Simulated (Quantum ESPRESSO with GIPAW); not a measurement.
# CuI: NMR parameters from first principles

Wanted: NMR shieldings for each site of CuI.

Main program and level: Quantum ESPRESSO with GIPAW 8.0dev (patched build); DFT, PBEsol, plane-wave PAW (pslibrary 1.0.0 recipes), scalar-relativistic, GIPAW; a patched development version of the program.

### Step 1. Set-up

The structure is hexagonal, space group P6_3mc (No. 186). Conventional cell: a = 4.310 Å, b = 4.310 Å, c = 7.090 Å, α = 90.00°, β = 90.00°, γ = 120.00°. Nearest to I lie 4 Cu at 2.65 Å. Nearest to Cu lie 4 I at 2.65 Å. Farther neighbours and most contacts between anions are not listed.

The cell is an entry of the Crystallography Open Database; it need not be the form that is stable at ambient conditions.

This structure had its atoms relaxed beforehand (DFT, PBEsol, plane-wave PAW (pslibrary 1.0.0 recipes), Quantum ESPRESSO with GIPAW), starting from the database entry, since shieldings follow bond lengths closely.

### Step 2. Self-consistent run

The shielding is a linear response of the occupied states, which this run provides. It is converged far beyond what an energy needs, since the response uses the wavefunctions themselves. No empty states are asked for: the response is solved without them. The mesh has a spacing of 0.15 Å⁻¹ at most. The PAW files were made with ld1.x from the pslibrary 1.0.0 recipes, with GIPAW reconstruction switched on.

The input, scf.in:

```
&control
  calculation = 'scf'
  prefix = 'x'
  outdir = './tmp/'
  pseudo_dir = './'
/
&system
  ibrav = 0
  nat = 4
  ntyp = 2
  ecutwfc = 55
  ecutrho = 330
  nbnd = 18
/
&electrons
  conv_thr = 1.0d-10
  mixing_beta = 0.7
  electron_maxstep = 100
/
ATOMIC_SPECIES
  I 126.904 I.pbesol-n-kjpaw_psl.1.0.0-gipaw.UPF
  Cu 63.546 Cu.pbesol-dn-kjpaw_psl.1.0.0-gipaw.UPF
CELL_PARAMETERS angstrom
  4.31000000 0.00000000 0.00000000
  -2.15500000 3.73256949 0.00000000
  0.00000000 0.00000000 7.09000000
ATOMIC_POSITIONS crystal
  I 0.66666667 0.33333333 0.87924262
  I 0.33333333 0.66666667 0.37924262
  Cu 0.66666667 0.33333333 0.50575738
  Cu 0.33333333 0.66666667 0.00575738
K_POINTS automatic
  12 12 6 0 0 0
```

Started as:

```console
$ mpirun -np 4 pw.x -nk 4 -in scf.in > scf.out
```

The log of the run:

```text
[...]
as large as its charge; the limit is 4.5
     Functions over the limit replaced by smooth ones with the moment of the charge, as mend_augmentation asks: 1
     This moves results (see INPUT_PW). Waves and levels in the save fit builds from 8.0dev_s219 on
     using ibrav=0 with symmetry is DISCOURAGED, use correct ibrav instead

     bravais-lattice index     =            0
     lattice parameter (alat)  =       8.1447  a.u.
     unit-cell volume          =     769.7116 (a.u.)^3
     number of atoms/cell      =            4
     number of atomic types    =            2
     number of electrons       =        36.00
     number of Kohn-Sham states=           18
     kinetic-energy cutoff     =      55.0000  Ry
     charge density cutoff     =     330.0000  Ry
     scf convergence threshold =      1.0E-10
     mixing beta               =       0.7000
     number of iterations used =            8  plain     mixing
     Exchange-correlation= SLA-PW-PSX-PSC
                           (   1   4  10   8   0   0   0)
[...]
I                 7.00   126.90400     I ( 1.00)
     Cu               11.00    63.54600     Cu( 1.00)

     12 Sym. Ops. (no inversion) found ( 6 have fractional translation)
[...]
number of k points=    76
[...]
Dense  grid:    77927 G-vectors     FFT dimensions: (  48,  48,  80)

     Smooth grid:    42309 G-vectors     FFT dimensions: (  40,  40,  64)

     Initial potential from superposition of free atoms

     starting charge      35.9994, renormalised to      36.0000
     Starting wfcs are   26 randomized atomic wfcs

     Self-consistent Calculation

     iteration #  1     ecut=    55.00 Ry     beta= 0.70
     Davidson diagonalization with overlap
     ethr =  1.00E-02,  avg # of iterations =  1.0

     Threshold (ethr) on eigenvalues was too large:
     Diagonalizing with lowered threshold

     Davidson diagonalization with overlap
     ethr =  2.86E-04,  avg # of iterations =  3.5

     total energy              =   -1166.65695436 Ry
     estimated scf accuracy    <       0.06739299 Ry

     iteration #  2     ecut=    55.00 Ry     beta= 0.70
     Davidson diagonalization with overlap
     ethr =  1.87E-04,  avg # of iterations =  5.2

     total energy              =   -1166.63074173 Ry
     estimated scf accuracy    <       0.46177352 Ry

     iteration #  3     ecut=    55.00 Ry     beta= 0.70
[...]
total energy              =   -1166.69785136 Ry
     estimated scf accuracy    <       0.00196855 Ry

[...]
total energy              =   -1166.70081874 Ry
[...]
iteration # 17     ecut=    55.00 Ry     beta= 0.70
     Davidson diagonalization with overlap
     ethr =  3.39E-13,  avg # of iterations =  2.0

     total energy              =   -1166.70081874 Ry
     estimated scf accuracy    <          1.4E-10 Ry

     iteration # 18     ecut=    55.00 Ry     beta= 0.70
     Davidson diagonalization with overlap
     ethr =  3.39E-13,  avg # of iterations =  2.0

     End of self-consistent calculation
     [one-electron energies left out]

!    total energy              =   -1166.70081874 Ry
     total all-electron energy =    -35068.578473 Ry
     estimated scf accuracy    <          4.0E-12 Ry

     The total energy is the sum of the following terms:
     one-electron contribution =    -139.96753923 Ry
     hartree contribution      =     105.39494817 Ry
     xc contribution           =    -119.72204873 Ry
     ewald contribution        =    -156.20138688 Ry
     one-center paw contrib.   =    -856.20479207 Ry

     convergence has been achieved in  18 iterations
[...]
JOB DONE.
```

Wall time 68 s (4 MPI ranks of Arm Neoverse V2, shared host); peak memory 0.75 GiB.

It converged in 18 cycles to an estimated accuracy of 4e-12 Ry, on 76 irreducible k-points.

### Step 3. Shieldings

The job finds the current that a weak uniform field induces (applied as a long wave, q_gipaw) and the field that this current makes at each nucleus. On atoms with p or d valence electrons much of the paramagnetic part arises close to the nucleus, where the PAW partial waves rebuild the true states. pawproj makes the reconstruction use the PAW data sets' own projectors.

The input, nmr.in:

```
&inputgipaw
  job = 'nmr'
  prefix = 'x'
  tmp_dir = './tmp/'
  restart_mode = 'from_scratch'
  verbosity = 'low'
  q_gipaw = 0.01
  spline_ps = .true.
  conv_threshold = 1.0d-11
  use_nmr_macroscopic_shape = .false.
  pawproj(1) = .true.
  pawproj(2) = .true.
/
```

Started as:

```console
$ mpirun -np 4 gipaw.x -in nmr.in > nmr.out
```

The log of the run:

```text
[banner, memory and clock lines left out]
[a note of our patched build left out]

     Parallelizing q-star over 1 images

     IMPORTANT: XC functional enforced from input :
     Exchange-correlation= PBESOL
                           (   1   4  10   8   0   0   0)
     Any further DFT definition will be discarded
     Please, verify this is what you really want

     In I.pbesol-n-kjpaw_psl.1.0.0-gipaw.UPF the largest augmentation function (projectors 1 and 4, L = 1) is 6.5 times
     as large as its charge; the limit is 4.5
     Functions over the limit replaced by smooth ones with the moment of the charge, as in the saved run: 1

[...]
WARNING: some symmetry operations do not permute x, y and z, so the susceptibility and the shape term are
     wrong: all shieldings move alike (in wurtzite BN nosym gave 13 and 6 ppm more at 3 and 6 points an axis).
     Run pw.x with nosym, and raise the mesh until the susceptibility stays

     alpha_pv=     27.9186 eV

     spline_ps is .false., expect some extrapolation errors

     q-space interpolation up to    66.00 Rydberg

     GIPAW job: nmr
     NMR macroscopic correction: no
[...]
Computing the magnetic susceptibility     isolve=0    ethr=  0.1000E-10
     Starting from scratch
     k-point #    1 of    76      pool #  1    cpu time:       0.9
[...]
End of magnetic susceptibility calculation

     f-sum rule (1st term):
           -25.4187          0.0000          0.0000
             0.0000        -25.4187          0.0000
            -0.0000          0.0000        -25.4205

     f-sum rule (2nd term):
            -0.0334          0.0000          0.0000
             0.0000         -0.0334          0.0000
             0.0000          0.0000         -0.0330

     f-sum rule (should be   -25.4506):
           -25.4522          0.0000          0.0000
             0.0000        -25.4522          0.0000
            -0.0000          0.0000        -25.4536

[... susceptibilities left out ...]
     Contributions to the NMR chemical shifts: -------------------------------

     Macroscopic shape contribution in ppm:                    0.00
             0.0000          0.0000          0.0000
             0.0000          0.0000          0.0000
             0.0000          0.0000          0.0000

     Core contribution in ppm:

     Atom  1  I   pos: (  0.500000  0.288675  1.446364)  core sigma:        5695.55
     Atom  2  I   pos: ( -0.000000  0.577350  0.623859)  core sigma:        5695.55
     Atom  3  Cu  pos: (  0.500000  0.288675  0.831977)  core sigma:        2187.60
     Atom  4  Cu  pos: ( -0.000000  0.577350  0.009471)  core sigma:        2187.60

     Bare contribution in ppm:

     Atom  1  I   pos: (  0.500000  0.288675  1.446364)  bare sigma:          42.88
[...]
Atom  2  I   pos: ( -0.000000  0.577350  0.623859)  bare sigma:          42.88
[...]
Atom  3  Cu  pos: (  0.500000  0.288675  0.831977)  bare sigma:           4.47
[...]
Atom  4  Cu  pos: ( -0.000000  0.577350  0.009471)  bare sigma:           4.47
[...]
Diamagnetic contribution in ppm:

     Atom  1  I   pos: (  0.500000  0.288675  1.446364)  dia sigma:          -1.85
[...]
Atom  2  I   pos: ( -0.000000  0.577350  0.623859)  dia sigma:          -1.85
[...]
Atom  3  Cu  pos: (  0.500000  0.288675  0.831977)  dia sigma:         188.67
[...]
Atom  4  Cu  pos: ( -0.000000  0.577350  0.009471)  dia sigma:         188.67
[...]
Paramagnetic contribution in ppm:

     Atom  1  I   pos: (  0.500000  0.288675  1.446364)  para sigma:       -2317.26
[...]
Atom  2  I   pos: ( -0.000000  0.577350  0.623859)  para sigma:       -2317.26
[...]
Atom  3  Cu  pos: (  0.500000  0.288675  0.831977)  para sigma:         657.18
[...]
Atom  4  Cu  pos: ( -0.000000  0.577350  0.009471)  para sigma:         657.18
[...]
Paramagnetic US occ-occ contribution in ppm:

     Atom  1  I   pos: (  0.500000  0.288675  1.446364)  para_oo sigma:           4.21
[...]
Atom  2  I   pos: ( -0.000000  0.577350  0.623859)  para_oo sigma:           4.21
[...]
Atom  3  Cu  pos: (  0.500000  0.288675  0.831977)  para_oo sigma:           0.84
[...]
Atom  4  Cu  pos: ( -0.000000  0.577350  0.009471)  para_oo sigma:           0.84
[...]
Paramagnetic US L_R Q_R contribution in ppm:

     Atom  1  I   pos: (  0.500000  0.288675  1.446364)  para_lq sigma:         937.62
[...]
Atom  2  I   pos: ( -0.000000  0.577350  0.623859)  para_lq sigma:         937.62
[...]
Atom  3  Cu  pos: (  0.500000  0.288675  0.831977)  para_lq sigma:       -2599.86
[...]
Atom  4  Cu  pos: ( -0.000000  0.577350  0.009471)  para_lq sigma:       -2599.86
[...]
Total NMR chemical shifts in ppm: ---------------------------------------
     (adopting the Simpson convention for anisotropy and asymmetry)-----------

     Atom  1  I   pos: (  0.500000  0.288675  1.446364)  Total sigma:        4361.15
          4335.6422          0.0000          0.0000
             0.0000       4335.6422         -0.0000
             0.0000         -0.0000       4412.1767

     I       1    anisotropy:     76.53    eta:    0.0000
[...]
Atom  2  I   pos: ( -0.000000  0.577350  0.623859)  Total sigma:        4361.15
[... its tensor is left out ...]
     Atom  3  Cu  pos: (  0.500000  0.288675  0.831977)  Total sigma:         438.89
           449.2471         -0.0000          0.0000
            -0.0000        449.2471         -0.0000
             0.0000         -0.0000        418.1840

     Cu      3    anisotropy:    -31.06    eta:    0.0000
[...]
Atom  4  Cu  pos: ( -0.000000  0.577350  0.009471)  Total sigma:         438.89
[... its tensor is left out ...]
```

Run time: 12 min. Hardware: 4 MPI ranks; peak memory 0.42 GiB; 48 min of CPU time.

The f-sum rule is met to 0.0030 of 25.5 (0.01 %). Converged shieldings require that this miss be small, but a small miss does not prove them. gipaw.x warns that with these symmetry operations the susceptibility and the shape term are unreliable; the other terms are not touched. This build smooths some augmentation functions of the files as it reads them, which, it says, moves results; by how much was not measured here.

From the symmetric part of each tensor, with principal values σ11 ≤ σ22 ≤ σ33: σ_iso is their mean, the span is σ33 − σ11 and the skew 3(σ_iso − σ22)/span. (gipaw.x prints an anisotropy in another convention.)

| site | atom no. | atoms in cell | σ_iso (ppm) | span (ppm) | skew |
| --- | --- | --- | --- | --- | --- |
| I | 1 | 2 | 4361 | 77 | 1.00 |
| Cu | 3 | 2 | 439 | 31 | -1.00 |

The macroscopic shape term is switched off. For a spherical sample the valence susceptibility of this run would add about 8 ppm to every site, a rough estimate, since the susceptibility converges slowly and lacks part of the PAW terms, above all in hexagonal and trigonal cells. Differences within the crystal don't depend on it, but shieldings of different compounds can't be compared to better than a few ppm without it.

An axis of order three or more runs through I and Cu, so two principal values coincide and the skew is ±1. In this run the largest span among the lighter atoms is that of Cu (site symmetry 3m), with principal values 418, 449 and 449 ppm.

127I and 63Cu also have a quadrupolar coupling here. It is not given: on PAW files the efg job of this gipaw.x leaves out the augmentation charge of neighbouring atoms and can miss by tens of per cent.

### Step 4. From shieldings to shifts

Covalently bonded atoms count as neighbours within 1.18 times the sum of their radii. Otherwise a cation's neighbours lie within 1.2 times its shortest bond (1.3 for large cations, each anion's radius taken off where they differ), and an anion's are the cations that count it.

| site | atom no. | atoms in cell | surroundings | bonds (Å) | σ_iso (ppm) |
| --- | --- | --- | --- | --- | --- |
| I | 1 | 2 | bound to Cu4 | 2.646 | 4361 |
| Cu | 3 | 2 | CuI4 | 2.646 | 439 |

### Step 5. Outcome

| Property | Result |
| --- | --- |
| 127I shielding without shape term | 4361 ppm |
| 63Cu shielding without shape term | 439 ppm |

127I has one site (bound to Cu4), with isotropic shielding 4361 ppm (shape term left out). A shift needs a reference, δ = σ_ref − σ, fixed on measured compounds; for 127I of this kind at this level too few were at hand, or they scattered too widely about a line, so none is given. No sound run at another cutoff or mesh is at hand, so convergence rests on the f-sum rule and on experience with these files. Spin-orbit coupling is missing, which matters for I. The scalar-relativistic files are used with non-relativistic response operators, which weighs most on the heavy atoms' own shieldings. This build of gipaw.x prints that it is not audited and that its numbers are no references by themselves. It also reports spline_ps as false although the input sets it; why was not traced.

[Banner, clock, file and message-heading lines were taken out of the pw.x and gipaw.x logs.]

[Logs are printed without paths, hosts, clocks, repeated set-up lines and the standing remarks that a program may print on its own settings, such as how far it seeks lower states.]

[Hosts, paths, dates, database ids (printed as entryN), source tags and the programs' standing remarks are cut or masked in the printed files.]

[Where no reference line passes its bar on scatter, no shift is given, so a measured shift of this compound may stand uncompared.]
